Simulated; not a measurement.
**MgHg2P2 (model structure): convergence and level of theory in optics**

Aim: to see which settings the spectrum of MgHg2P2 (model structure) depends on, and what each costs. The structure is a model built here, which may or may not match a known phase. It was built so: All Ca replaced by Mg and Cd replaced by Hg in the P-3m1 structure of CaCd2P2.

Program: an electronic-structure code. Level of theory: DFT, PBE, plane-wave PAW, default files, scalar-relativistic, independent-particle optical response without local fields. Results are calculated unless marked as measured.

Most raw output is cut from this account.

### Step 1. The structure

It takes space group P-3m1 (No. 164, trigonal). Conventional cell: a = 3.942 Å, b = 3.942 Å, c = 6.480 Å, α = 90.00°, β = 90.00°, γ = 120.00°. Nearest to Hg lie 4 P at 2.41 to 2.57 Å. Nearest to P lie 4 Hg at 2.41 to 2.57 Å and 3 Mg at 2.76 Å. Nearest to Mg lie 6 P at 2.76 Å. All Ca replaced by Mg and Cd replaced by Hg in the P-3m1 structure of CaCd2P2. Farther neighbours are not listed.

Coordinates:

```cif
data_structure
_symmetry_space_group_name_H-M 'P 1'
_symmetry_Int_Tables_number 1
_cell_length_a 3.9420
_cell_length_b 3.9420
_cell_length_c 6.4803
_cell_angle_alpha 90.000
_cell_angle_beta 90.000
_cell_angle_gamma 120.000
_cell_volume 87.21
loop_
_atom_site_label
_atom_site_type_symbol
_atom_site_fract_x
_atom_site_fract_y
_atom_site_fract_z
_atom_site_occupancy
Hg1 Hg 0.66667 0.33333 0.36310 1
Hg2 Hg 0.33333 0.66667 0.63690 1
P3 P 0.66667 0.33333 0.75950 1
P4 P 0.33333 0.66667 0.24050 1
Mg5 Mg 0.00000 0.00000 0.00000 1
```

### Step 2. Relaxation

Spectra hang on bond lengths, so the cell is first brought to its minimum.

This step: DFT, PBE, plane-wave PAW, default files, scalar-relativistic, relaxation.

File input.yaml:

```yaml
crystal:
  lattice:
    - [3.94203142, 0.0, 0.0]
    - [-1.97101571, 3.41389935, 0.0]
    - [0.0, 0.0, 6.48034204]
  atoms:
    - { symbol: Hg, position: [0.66666667, 0.33333333, 0.3631] }
    - { symbol: Hg, position: [0.33333333, 0.66666667, 0.6369] }
    - { symbol: P, position: [0.66666667, 0.33333333, 0.7595] }
    - { symbol: P, position: [0.33333333, 0.66666667, 0.2405] }
    - { symbol: Mg, position: [0.0, 0.0, 0.0] }
kpoints:
  mp_grid: { grid: [7, 7, 4] }
scf:
  occupations: { method: fermi_dirac, width: 0.05 }
hamiltonian:
  xc: pbe
  pseudopotentials: { kind: paw }
output:
  forces: true
  stress: true
relax:
  f_tol: 0.02
  max_steps: 50
  cell: {}
```

The run is started by

```
$ dft run input.yaml --threads 4 --pin off --max-ram 8192MiB --backend cpu --events-out ev --progress --plain --runs-dir out
```

Wall time 8.5 s (4 threads of Intel Xeon Platinum 8488C (Sapphire Rapids), shared host); peak memory 0.54 GiB.

Relaxation path:

| step | energy less that of the first step (eV) | largest force component (eV/Å) | pressure (GPa) | volume (Å³) |
| --- | --- | --- | --- | --- |
| 1 | 0.0000 | 3.0712 | 27.89 | 87.21 |
| 2 | -1.6870 | 0.7273 | 6.61 | 99.83 |
| 3 | -1.8618 | 0.3550 | 1.70 | 105.49 |
| 4 | -1.8929 | 0.0610 | 0.22 | 106.91 |
| 5 | -1.8938 | 0.0016 | 0.00 | 107.11 |
| 6* | -1.9026 | 0.0009 | 0.12 | 107.11 |
| 7 | -1.9026 | 0.0025 | 0.00 | 107.34 |
| 8* | -1.9027 | 0.0025 | 0.00 | 107.34 |

Relaxation steps marked * repeat the geometry before them on a plane-wave basis chosen anew for their cell, so energy and pressure can jump there.

The run keeps the 12 symmetry operations that it works with, so distortions that break them were not tested.

| conventional cell, symmetrised | before | after | change |
| --- | --- | --- | --- |
| a (Å) | 3.942 | 4.208 | +6.7 % |
| b (Å) | 3.942 | 4.208 | +6.7 % |
| c (Å) | 6.480 | 6.999 | +8.0 % |
| volume (Å³/atom) | 17.44 | 21.47 | +23.1 % |

The atoms that moved most (Å, as changes of fractional coordinates times the final cell):

| atom | dx | dy | dz | length |
| --- | --- | --- | --- | --- |
| P3 | 0.000 | 0.000 | 0.223 | 0.223 |
| P4 | 0.000 | 0.000 | -0.223 | 0.223 |
| Hg2 | 0.000 | 0.000 | 0.042 | 0.042 |
| Hg1 | 0.000 | 0.000 | -0.042 | 0.042 |

Final coordinates:

```xyz
5
Lattice="4.2080 0.0000 0.0000 -2.1040 3.6443 0.0000 0.0000 0.0000 6.9993" Properties=species:S:1:pos:R:3 pbc="T T T"
Hg    2.1040    1.2148    2.4998
Hg    0.0000    2.4295    4.4995
P     2.1040    1.2148    5.5387
P     0.0000    2.4295    1.4606
Mg    0.0000    0.0000    0.0000
```

The relaxation ends with a largest force component of 0.0025 eV/Å and a pressure of 0.00 GPa.

### Step 3. Spectrum

With the density converged, the vertical transitions are summed over the zone.

This step: DFT, PBE, plane-wave PAW, default files, scalar-relativistic, independent-particle optical response without local fields.

File input.yaml:

```yaml
crystal:
  lattice:
    - [4.2080471838, 0.0, 0.0]
    - [-2.1040235919, 3.6442757615, 0.0]
    - [0.0, 0.0, 6.9992828524]
  atoms:
    - { symbol: Hg, position: [0.6666666667, 0.3333333333, 0.3571483712] }
    - { symbol: Hg, position: [0.3333333333, 0.6666666667, 0.6428516288] }
    - { symbol: P, position: [0.6666666667, 0.3333333333, 0.7913235482] }
    - { symbol: P, position: [0.3333333333, 0.6666666667, 0.2086764518] }
    - { symbol: Mg, position: [0.0, 0.0, 0.0] }
kpoints:
  mp_grid: { grid: [6, 6, 3] }
scf:
  occupations: { method: fermi_dirac, width: 0.05 }
hamiltonian:
  xc: pbe
  pseudopotentials: { kind: paw }
output:
  optics:
    e_range: [0, 22]
    de: 0.05
    sigma: 0.2
    drude_damping: 0.1
    nscf_kmesh: { grid: [9, 9, 5] }
    bands: { spectra_wanted_up_to: 22 }
```

The job ended after 3.9 min (4 threads; peak memory 1.9 GiB).

Read-outs, printed or worked out from the files:

| Property | Result |
| --- | --- |
| main peak of the optical conductivity above 1 eV, first axis | 4.111 eV |
| centre of weight of the strongest loss peak in the window | 14.98 eV |
| Drude plasma energy, first axis | 2.182 eV |
| bands summed | 98 |
| spectra valid up to | 33.70 eV |
| program's estimate of the k-sum error in Im epsilon | 0.03 % |
| electrons in the f-sum | 38.52 |

The Im ε has structure finer than the step of the table below, so its rows give means over 1 eV, whole bins alone (the curve runs from 0.3 to 22 eV). Peaks (eV: height): E ∥ x or y 2.1: 24.5; E ∥ z 1.9: 37.8.

The Im ε by photon energy; means over each step:

| photon energy (eV) | E ∥ x or y | E ∥ z |
| --- | --- | --- |
| 1 | 12.9 | 17.5 |
| 2 | 21.6 | 27.8 |
| 3 | 15.9 | 12.9 |
| 4 | 13.9 | 11.2 |
| 5 | 8.42 | 9.56 |
| 6 | 5.39 | 4.25 |
| 7 | 3.11 | 2.88 |
| 8 | 2.62 | 2.70 |
| 9 | 2.09 | 1.76 |
| 10 | 1.15 | 1.17 |
| 11 | 1.03 | 1.04 |
| 12 | 0.855 | 0.940 |
| 13 | 0.761 | 0.920 |
| 14 | 0.795 | 0.812 |
| 15 | 0.636 | 0.666 |
| 16 | 0.539 | 0.601 |
| 17 | 0.532 | 0.542 |
| 18 | 0.596 | 0.655 |
| 19 | 0.562 | 0.633 |
| 20 | 0.473 | 0.509 |
| 21 | 0.448 | 0.478 |

### Step 4. Sum at the mesh points, 9×9×5

Without k·p interpolation the sum runs over the mesh points alone, as most programs do it; it is cheaper and noisier.

input.yaml: that of step 3 with these lines changed.

```diff
@@ -25,2 +25,3 @@
     nscf_kmesh: { grid: [9, 9, 5] }
+    kdotp_interpolation: "off"
     bands: { spectra_wanted_up_to: 22 }
```

Run time: 11 s. Hardware: 4 threads; peak memory 0.89 GiB; 40 s of CPU time.

This step gave:

| Quantity | Value |
| --- | --- |
| centre of weight of the strongest loss peak in the window | 15.04 eV |
| Drude plasma energy, first axis | 1.373 eV |
| spectra valid up to | 33.77 eV |
| electrons in the f-sum | 38.64 |

The sum runs over mesh points 0.19 Å⁻¹ apart with no interpolation, so peaks are partly noise of the mesh, and the Drude plasma energy, a sum over the Fermi surface, isn't converged.

The runs together, line E ∥ x or y. The Im ε, E ∥ x or y by photon energy; read off at these points:

| photon energy (eV) | base run | sum at the mesh points, 9×9×5 |
| --- | --- | --- |
| 0.50 | 14.6 | 35.6 |
| 1.00 | 12.3 | 7.08 |
| 1.50 | 15.2 | 15.9 |
| 2.00 | 24.1 | 27.0 |
| 2.10 | 24.5 | 24.7 |
| 2.50 | 22.2 | 21.5 |
| 3.00 | 13.8 | 13.4 |
| 3.50 | 14.8 | 15.3 |
| 4.00 | 14.4 | 13.4 |
| 4.50 | 10.6 | 11.8 |
| 5.00 | 8.19 | 8.87 |
| 5.50 | 7.16 | 6.96 |
| 6.00 | 5.45 | 5.85 |
| 6.50 | 3.90 | 3.22 |
| 7.00 | 3.00 | 3.12 |
| 7.50 | 2.77 | 3.17 |
| 8.00 | 2.67 | 2.62 |
| 8.50 | 2.38 | 2.27 |
| 9.00 | 2.18 | 2.38 |
| 9.50 | 1.48 | 1.63 |
| 10.00 | 1.08 | 1.03 |
| 10.50 | 1.07 | 0.963 |
| 11.00 | 1.01 | 1.03 |
| 11.50 | 0.990 | 1.02 |
| 12.00 | 0.842 | 0.800 |
| 12.50 | 0.761 | 0.774 |
| 13.00 | 0.752 | 0.740 |
| 13.50 | 0.811 | 0.796 |
| 14.00 | 0.806 | 0.805 |
| 14.50 | 0.718 | 0.721 |
| 15.00 | 0.642 | 0.644 |
| 15.50 | 0.558 | 0.560 |
| 16.00 | 0.533 | 0.511 |
| 16.50 | 0.531 | 0.509 |
| 17.00 | 0.529 | 0.561 |
| 17.50 | 0.552 | 0.534 |
| 18.00 | 0.621 | 0.606 |
| 18.50 | 0.593 | 0.586 |
| 19.00 | 0.582 | 0.595 |
| 19.50 | 0.482 | 0.447 |
| 20.00 | 0.475 | 0.491 |
| 20.50 | 0.472 | 0.468 |
| 21.00 | 0.451 | 0.433 |
| 21.50 | 0.417 | 0.437 |
| 22.00 | 0.400 | 0.402 |

The Drude plasma energy along the first axis goes from 2.18 to 1.37 eV and the centre of weight of the strongest loss peak stays at 15.0 eV, in 4.7 % of the base run's time.

### Step 5. Norm-conserving files

Against step 3, at the same geometry, the potentials and the cutoff change.

Another family of potentials for the same physics.

This step: DFT, PBE, plane waves, norm-conserving files, scalar-relativistic, independent-particle optical response without local fields.

input.yaml: that of step 4 with these lines changed.

```diff
@@ -17,3 +17,3 @@
   xc: pbe
-  pseudopotentials: { kind: paw }
+  pseudopotentials: { kind: nc }
 output:
@@ -25,3 +25,2 @@
     nscf_kmesh: { grid: [9, 9, 5] }
-    kdotp_interpolation: "off"
     bands: { spectra_wanted_up_to: 22 }
```

The cutoff isn't typed and follows the default for these files.

Wall time 4.2 min (4 threads); peak memory 2.8 GiB.

Numbers from this step:

```
main peak of the optical conductivity above 1 eV, first axis : 4.113 eV
centre of weight of the strongest loss peak in the window    : 14.96 eV
Drude plasma energy, first axis                              : 2.197 eV
bands summed                                                 : 100
spectra valid up to                                          : 33.88 eV
electrons in the f-sum                                       : 39.39
```

The runs together, line E ∥ x or y. Table of Im ε, E ∥ x or y by photon energy; read off at these points:

| photon energy (eV) | base run | norm-conserving files |
| --- | --- | --- |
| 0.50 | 14.6 | 14.9 |
| 1.00 | 12.3 | 12.3 |
| 1.50 | 15.2 | 15.3 |
| 2.00 | 24.1 | 24.2 |
| 2.10 | 24.5 | 24.5 |
| 2.50 | 22.2 | 22.2 |
| 3.00 | 13.8 | 13.7 |
| 3.50 | 14.8 | 14.8 |
| 4.00 | 14.4 | 14.4 |
| 4.50 | 10.6 | 10.6 |
| 5.00 | 8.19 | 8.18 |
| 5.50 | 7.16 | 7.16 |
| 6.00 | 5.45 | 5.46 |
| 6.50 | 3.90 | 3.91 |
| 7.00 | 3.00 | 3.01 |
| 7.50 | 2.77 | 2.78 |
| 8.00 | 2.67 | 2.68 |
| 8.50 | 2.38 | 2.40 |
| 9.00 | 2.18 | 2.18 |
| 9.50 | 1.48 | 1.48 |
| 10.00 | 1.08 | 1.08 |
| 10.50 | 1.07 | 1.08 |
| 11.00 | 1.01 | 1.02 |
| 11.50 | 0.990 | 0.995 |
| 12.00 | 0.842 | 0.847 |
| 12.50 | 0.761 | 0.767 |
| 13.00 | 0.752 | 0.758 |
| 13.50 | 0.811 | 0.817 |
| 14.00 | 0.806 | 0.811 |
| 14.50 | 0.718 | 0.723 |
| 15.00 | 0.642 | 0.646 |
| 15.50 | 0.558 | 0.562 |
| 16.00 | 0.533 | 0.536 |
| 16.50 | 0.531 | 0.535 |
| 17.00 | 0.529 | 0.534 |
| 17.50 | 0.552 | 0.557 |
| 18.00 | 0.621 | 0.627 |
| 18.50 | 0.593 | 0.598 |
| 19.00 | 0.582 | 0.587 |
| 19.50 | 0.482 | 0.487 |
| 20.00 | 0.475 | 0.480 |
| 20.50 | 0.472 | 0.477 |
| 21.00 | 0.451 | 0.456 |
| 21.50 | 0.417 | 0.421 |
| 22.00 | 0.400 | 0.404 |

The conductivity's main peak above 1 eV stays at 4.11 eV, the Drude plasma energy along the first axis goes from 2.18 to 2.20 eV and the centre of weight of the strongest loss peak stays at 15.0 eV, at about the same cost.

### Step 6. All-electron LAPW

The same functional with all electrons and no frozen core.

This step: DFT, PBE, all-electron LAPW, scalar-relativistic, independent-particle optical response without local fields.

input.yaml: that of step 5 with these lines changed.

```diff
@@ -17,3 +17,3 @@
   xc: pbe
-  pseudopotentials: { kind: nc }
+  pseudopotentials: { kind: all_electron, lapw: {} }
 output:
```

It took 48 s on 4 threads; peak memory 1.2 GiB.

This step gave:

* centre of weight of the strongest loss peak in the window: 15.45 eV
* Drude plasma energy, first axis: 1.372 eV
* bands summed: 136
* spectra valid up to: 35.87 eV
* electrons in the f-sum: 43.33

The sum runs over mesh points 0.19 Å⁻¹ apart with no interpolation, so peaks are partly noise of the mesh, and the Drude plasma energy, a sum over the Fermi surface, isn't converged.

The Im ε, E ∥ x or y has structure finer than the step of the table below, so its rows give means over 1 eV, whole bins alone (the curve runs from 0.3 to 22 eV). Peaks (eV: height): base run 2.1: 24.5; all-electron LAPW 1.9: 27.4.

The runs together, line E ∥ x or y. Im ε, E ∥ x or y against photon energy; means over each step:

| photon energy (eV) | base run | all-electron LAPW |
| --- | --- | --- |
| 1 | 12.9 | 16.3 |
| 2 | 21.6 | 22.8 |
| 3 | 15.9 | 15.4 |
| 4 | 13.9 | 13.4 |
| 5 | 8.42 | 8.83 |
| 6 | 5.39 | 5.26 |
| 7 | 3.11 | 3.11 |
| 8 | 2.62 | 2.60 |
| 9 | 2.09 | 2.08 |
| 10 | 1.15 | 1.14 |
| 11 | 1.03 | 1.04 |
| 12 | 0.855 | 0.858 |
| 13 | 0.761 | 0.752 |
| 14 | 0.795 | 0.799 |
| 15 | 0.636 | 0.641 |
| 16 | 0.539 | 0.529 |
| 17 | 0.532 | 0.536 |
| 18 | 0.596 | 0.593 |
| 19 | 0.562 | 0.565 |
| 20 | 0.473 | 0.472 |
| 21 | 0.448 | 0.444 |

The Drude plasma energy along the first axis goes from 2.18 to 1.37 eV and the centre of weight of the strongest loss peak goes from 15.0 to 15.5 eV, in 20 % of the base run's time. Part of this change is the error of a sum at mesh points without interpolation, not the method.

### Step 7. Cost and result

Times are for 4 threads of Intel Xeon Platinum 8488C (Sapphire Rapids), shared host. Results by setting:

| no. | run | Drude plasma energy, first axis (eV) | centre of weight of the strongest loss peak in the window (eV) | time | memory (GiB) |
| --- | --- | --- | --- | --- | --- |
| 1 | spectrum | 2.182 | 14.98 | 3.9 min | 1.9 |
| 2 | sum at the mesh points, 9×9×5 (k not converged) | 1.373 | 15.04 | 11 s | 0.89 |
| 3 | norm-conserving files | 2.197 | 14.96 | 4.2 min | 2.8 |
| 4 | all-electron LAPW (k not converged) | 1.372 | 15.45 | 48 s | 1.2 |

### Step 8. Summary of results

```yaml
main_peak_of_the_optical_conductivity_above_1_ev_first_axis: 4.11 eV
drude_plasma_energy_first_axis: 2.18 eV
centre_of_weight_of_the_strongest_loss_peak_in_the_window_first_axis: 15.0 eV
```

The Drude plasma energy along the first axis moves most in “all-electron LAPW” (-37 %, partly through the sum over k) and “sum at the mesh points, 9×9×5” (-37 %). It changes by under 1 % in “norm-conserving files”. Along x the bare Drude plasma energy is 2.2 eV; Re ε first rises through zero at 0.48 eV, far lower, because interband transitions screen the carriers. Im ε is 16 there, so the loss peak at that energy is weak. Across the runs of step 7 the Drude plasma energy, first axis runs from 1.37 eV (all-electron LAPW (k not converged)) to 2.20 eV (norm-conserving files), while the wall time spans a factor of 23. In the base run ε includes the program's bounded estimate of what the bands above those summed add. The carriers' damping of 0.1 eV is typed, not computed; at 0.8 eV the carriers give 7 % of Im ε along the first axis; the rest comes from the sum over bands, which at low energy also holds close bands and the noise of the mesh. Spin-orbit coupling is left out although heavy atoms are present. The cell grew by 23 % in the relaxation, which can come from the guessed start or, where layers or molecules are weakly bound, from the missing dispersion term; a larger cell lowers ε. The Fermi-Dirac width of 0.05 eV acts as an electron temperature of 580 K in the carriers' term.

[Logs are printed without paths, hosts, clocks, repeated set-up lines and the standing remarks that a program may print on its own settings, such as how far it seeks lower states.]

[Hosts, paths, dates, database ids (printed as entryN), source tags and the programs' standing remarks are cut or masked in the printed files.]
